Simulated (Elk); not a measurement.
# How all numerical settings together moves the magnetism of RbCrBr3

One start of RbCrBr3 is run at each rung of all numerical settings together.

Calculated with Elk 11.2.3 (patched build); PBEsol; all-electron APW+lo, Dirac cores, scalar-relativistic bands.

### 1. The structure

It takes space group P4/mmm (No. 123, tetragonal). Conventional cell: a = 4.565 Å, b = 4.565 Å, c = 5.130 Å, α = 90.00°, β = 90.00°, γ = 90.00°. Nearest to Rb lie 12 Br at 3.23 to 3.43 Å. Nearest to Cr lie 6 Br at 2.28 to 2.57 Å. Br has 2 Cr at 2.57 Å and 4 Rb at 3.23 Å nearest. Nearest to Br lie 2 Cr at 2.28 Å and 4 Rb at 3.43 Å. invented: KCrF3 (P4/mmm) with Br for F, Rb for K. Farther neighbours and most contacts between anions are not listed.

Structure file:

```cif
data_structure
_symmetry_space_group_name_H-M 'P 1'
_symmetry_Int_Tables_number 1
_cell_length_a 4.5650
_cell_length_b 4.5650
_cell_length_c 5.1305
_cell_angle_alpha 90.000
_cell_angle_beta 90.000
_cell_angle_gamma 90.000
_cell_volume 106.92
loop_
_atom_site_label
_atom_site_type_symbol
_atom_site_fract_x
_atom_site_fract_y
_atom_site_fract_z
_atom_site_occupancy
Rb1 Rb 0.50000 0.50000 0.50000 1
Cr2 Cr 0.00000 0.00000 0.00000 1
Br3 Br 0.00000 0.00000 0.50000 1
Br4 Br 0.00000 0.50000 0.00000 1
Br5 Br 0.50000 0.00000 0.00000 1
```

The cell is a made-up one and need not be a known phase.

### 2. Rung 1 (rgkmax 5, mesh 2×2×2), start ferro +

Several settings change at once from rung to rung, from a quick look to a careful run; the headings and inputs name them.

Moments are seeded by fields in the spheres (the last three columns under atoms), set against the wanted direction and reduced each loop.

elk.in reads:

```
tasks
  0

xctype
  22

rgkmax
  5.0

nempty
  4

swidth
  0.005

reducebf
  0.6

epsengy
  1e-05

maxscl
  100

lmaxi
  2

lmaxapw
  6

lmaxo
  4

gmaxvr
  10.0

spinpol
  .true.

sppath
  './'

avec
  8.62668290687 0.00000000000 0.00000000000
  0.00000000000 8.62668290687 0.00000000000
  0.00000000000 0.00000000000 9.69516807280

atoms
  3
  'Rb.in'
  1
  0.5000000000 0.5000000000 0.5000000000   0.000000 0.000000 0.000000
  'Cr.in'
  1
  0.0000000000 0.0000000000 0.0000000000   0.000000 0.000000 -0.300000
  'Br.in'
  3
  0.0000000000 0.0000000000 0.5000000000   0.000000 0.000000 0.000000
  0.0000000000 0.5000000000 0.0000000000   0.000000 0.000000 0.000000
  0.5000000000 0.0000000000 0.0000000000   0.000000 0.000000 0.000000

ngridk
  2 2 2
```

Run with:

```sh
$ OMP_NUM_THREADS=4 elk
```

Numbers of over 12 decimals in the logs are rounded to 6 here.

Log:

```text
Warning(init1): few empty states an atom for a second variation :    4.000000000
 they are its basis, with spin, DFT+U, afieldc (12 by default), in Hartree-Fock and RDMFT; 30 and more for pressures
Warning(gndstate): core states of species 3 leak from the muffin-tin :   0.1565490362E-03

--- INFO.OUT ---
┌─────────────────────────┐
│ Elk code version 11.2.3 │
└─────────────────────────┘

All units are atomic (Hartree, Bohr, etc.)

┌─────────────────────────────────────────────────┐
│ Ground-state run starting from atomic densities │
└─────────────────────────────────────────────────┘

Lattice vectors :
   8.626682907       0.000000000       0.000000000
   0.000000000       8.626682907       0.000000000
   0.000000000       0.000000000       9.695168073

Species : 1 (Rb)
 parameters loaded from : Rb.in
 name : rubidium
 nuclear charge    :   -37.00000000
 electronic charge :    37.00000000
 atomic mass :    155798.2686
 muffin-tin radius :    2.600000000
 number of radial points in muffin-tin :   1193
 inner part over the whole radius :   0.9947532429E-02
 number on inner part of muffin-tin    :    847
 approximate nuclear radius :   0.7999050501E-04
 number of mesh points to nuclear radius :    413
 atomic positions (lattice), magnetic fields (Cartesian) :
  1 :   0.00000000  0.00000000  0.00000000    0.00000000  0.00000000  0.00000000

Species : 2 (Cr)
 parameters loaded from : Cr.in
 name : chromium
 nuclear charge    :   -24.00000000
 electronic charge :    24.00000000
 atomic mass :    94783.09202
 muffin-tin radius :    2.131670727
 number of radial points in muffin-tin :    993
 inner part over the whole radius :   0.9896835194E-02
 number on inner part of muffin-tin    :    697
 approximate nuclear radius :   0.6987106690E-04
 number of mesh points to nuclear radius :    331
 atomic positions (lattice), magnetic fields (Cartesian) :
  1 :   0.50000000  0.50000000  0.50000000    0.00000000  0.00000000 -0.30000000

Species : 3 (Br)
 parameters loaded from : Br.in
 name : bromine
 nuclear charge    :   -35.00000000
 electronic charge :    35.00000000
 atomic mass :    145656.0816
 muffin-tin radius :    2.131670727
 number of radial points in muffin-tin :    993
 inner part over the whole radius :   0.9964795902E-02
 number on inner part of muffin-tin    :    701
 approximate nuclear radius :   0.7858070945E-04
 number of mesh points to nuclear radius :    346
 atomic positions (lattice), magnetic fields (Cartesian) :
  1 :   0.50000000  0.50000000  0.00000000    0.00000000  0.00000000  0.00000000
  2 :   0.50000000  0.00000000  0.50000000    0.00000000  0.00000000  0.00000000
  3 :   0.00000000  0.50000000  0.50000000    0.00000000  0.00000000  0.00000000

Total number of atoms per unit cell :    5
Total muffin-tin volume :    235.9186057
 ratio of muffin-tin to unit cell volume :   0.3269784877

Spin treatment :
 spin-polarised
 global magnetic field (Cartesian) :    0.000000000       0.000000000       0.000000000
 collinear magnetisation in z-direction

Number of Bravais lattice symmetries :   16
Number of crystal symmetries         :   16
Crystal has inversion symmetry
Real symmetric eigensolver will be used

k-point grid :      2     2     2
k-point offset :    0.000000000       0.000000000       0.000000000
k-point set is reduced with full crystal symmetry group
Total number of k-points :        6

Muffin-tin radius times maximum |G+k| :    5.000000000
 using average radius
Maximum |G+k| for APW functions       :    2.246851124
Maximum (1/2)|G+k|²                   :    2.524169988
Maximum |G| for potential and density :    10.00000000
Constant for pseudocharge density :    7
 order of it for each species :   12  12  12
 order of it for pair densities of each species (exact exchange by exxq0 0: 12) :    5   4   4
Radial integration step length :    1

G-vector grid sizes :     28    28    32
Number of G-vectors :    12271

Maximum angular momentum used for
 APW functions            :    6
 outer part of muffin-tin :    4
 inner part of muffin-tin :    2

Number of empty states         :     20
Total number of valence states :    116
Total number of core states    :     92

Third-order local-orbitals added for an l without core states : T
Total number of local-orbitals :     91

Exchange-correlation functional :     22     0     0
 PBEsol, Phys. Rev. Lett. 100, 136406 (2008)
 gradient requirement :    1
 generalised gradient approximation (GGA)

Smearing type :    3
 Fermi-Dirac
Smearing width :   0.5000000000E-02
Effective electronic temperature (K) :    1578.875124

Mixing type :    3
 Broyden mixing, J. Phys. A: Math. Gen. 17, L317 (1984)

Kohn-Sham potential initialised from atomic data

┌──────────────────────────────┐
│ Self-consistent loop started │
└──────────────────────────────┘

┌─────────────────┐
│ Loop number : 1 │
└─────────────────┘

Energies :
 Fermi                       :     0.201819
 sum of occupied eigenvalues :     -6903.1151274649
 electron kinetic            :      12134.700501880
 core electron kinetic       :      11288.448077409
 Coulomb                     :     -23561.267153939
 Coulomb potential           :     -18483.579762009
 nuclear-nuclear             :     -1483.1073048874
 electron-nuclear            :     -25705.604462707
 Hartree                     :      3627.4446136554
 Madelung                    :     -14319.477272935
 xc potential                :     -554.14531128491
 xc effective B-field        :    -0.83481881425885E-01
 external B-field            :      0.000000
 exchange                    :     -409.02955572489
 correlation                 :     -9.263664
 electron entropic           :    -0.62783758949909E-02
 total energy                :     -11844.866149736
 (external B-field energy excluded from total)

Density of states at Fermi energy :    79.26975973
 (states/Hartree/unit cell)

Estimated indirect band gap :   0.1395698488E-02
 from k-point 2 to k-point 5
Estimated direct band gap   :   0.2081785042E-02
 at k-point 2

Charges :
 core                        :    92.00000000
 valence                     :    74.00000000
 interstitial                :    10.66554279
 muffin-tins (core leakage)
  species : 1 (Rb)
   atom 1                    :    35.39596586     (  0.9477514949E-04)
  species : 2 (Cr)
   atom 1                    :    21.52300449     ( -0.2161432953E-06)
  species : 3 (Br)
   atom 1                    :    32.73453378     (  0.1565710850E-03)
   atom 2                    :    32.84047653     (  0.1579446466E-03)
   atom 3                    :    32.84047653     (  0.1579446466E-03)
 total in muffin-tins        :    155.3344572
 total calculated charge     :    165.9974376
 total charge                :    166.0000000
 error                       :   0.2562442267E-02

Moments :
 interstitial                :   0.3796660954
 muffin-tins
  species : 1 (Rb)
   atom 1                    :   0.7610422268E-03
  species : 2 (Cr)
   atom 1                    :    1.980249060
  species : 3 (Br)
   atom 1                    :   0.4045724044E-01
   atom 2                    :   0.5471399371E-01
   atom 3                    :   0.5471399371E-01
 total in muffin-tins        :    2.130895330
 total moment                :    2.510561426

[... earlier loops left out ...]

┌──────────────────┐
│ Loop number : 22 │
└──────────────────┘

Energies :
 Fermi                       :     0.237455
 sum of occupied eigenvalues :     -6888.7689674976
 electron kinetic            :      12139.868849679
 core electron kinetic       :      11287.778936479
 Coulomb                     :     -23565.051541832
 Coulomb potential           :     -18479.013788233
 nuclear-nuclear             :     -1483.1073048874
 electron-nuclear            :     -25717.791035940
 Hartree                     :      3635.8467989951
 Madelung                    :     -14325.544647715
 xc potential                :     -549.41980373233
 xc effective B-field        :    -0.204225
 external B-field            :      0.000000
 exchange                    :     -409.59320500975
 correlation                 :     -9.257144
 electron entropic           :    -0.45027986556266E-02
 total energy                :     -11844.037543842
 (external B-field energy excluded from total)

Density of states at Fermi energy :    53.02052650
 (states/Hartree/unit cell)

Estimated indirect band gap :   0.2187613497E-02
 from k-point 3 to k-point 2
Estimated direct band gap   :   0.1309185605E-01
 at k-point 2

Charges :
 core                        :    92.00000000
 valence                     :    74.00000000
 interstitial                :    10.20770659
 muffin-tins (core leakage)
  species : 1 (Rb)
   atom 1                    :    35.42549371     (  0.9302796476E-04)
  species : 2 (Cr)
   atom 1                    :    22.15814967     ( -0.2161618653E-06)
  species : 3 (Br)
   atom 1                    :    32.66967003     (  0.1549618071E-03)
   atom 2                    :    32.76949000     (  0.1565490362E-03)
   atom 3                    :    32.76949000     (  0.1565490362E-03)
 total in muffin-tins        :    155.7922934
 total calculated charge     :    165.9970585
 total charge                :    166.0000000
 error                       :   0.2941464967E-02

Moments :
 interstitial                :   0.6279768591
 muffin-tins
  species : 1 (Rb)
   atom 1                    :   0.4646426871E-02
  species : 2 (Cr)
   atom 1                    :    3.107755370
  species : 3 (Br)
   atom 1                    :   0.2068367167E-01
   atom 2                    :   0.7060671546E-01
   atom 3                    :   0.7060671546E-01
 total in muffin-tins        :    3.274298900
 total moment                :    3.902275759

┌──────────────────────────────┐
│ Self-consistent loop stopped │
└──────────────────────────────┘

Warning : core states of species 3 leak from the muffin-tin :   0.1565490362E-03

Wrote STATE.OUT
```

Run time: 21 s. Hardware: 4 threads of Arm Neoverse V1, shared host; peak memory 0.32 GiB.

Spin moment in the muffin-tin sphere by atom:

```
atom  spin moment in the muffin-tin sphere (μB)
 Rb1                                       0.00
 Cr2                                       3.11
 Br3                                       0.02
 Br4                                       0.07
 Br5                                       0.07
```

Read from the output:

```
magnetization : 3.902 μB
final state   : ferromagnetic
```

After 22 cycles the largest moment stands at 3.11 μB.

[end of part 1 of 2]

[Logs and program files are shortened in this print: banners, set-up blocks, solver, clock and traceback lines can be left out without a mark of their own.]

[Logs are printed without paths, hosts, clocks, repeated set-up lines and the standing remarks that a program may print on its own settings, such as how far it seeks lower states.]

[Hosts, paths, dates, database ids (printed as entryN), source tags and the programs' standing remarks are cut or masked in the printed files.]

[Where a cell is said to come from a database of computed structures, the database is the Materials Project.]
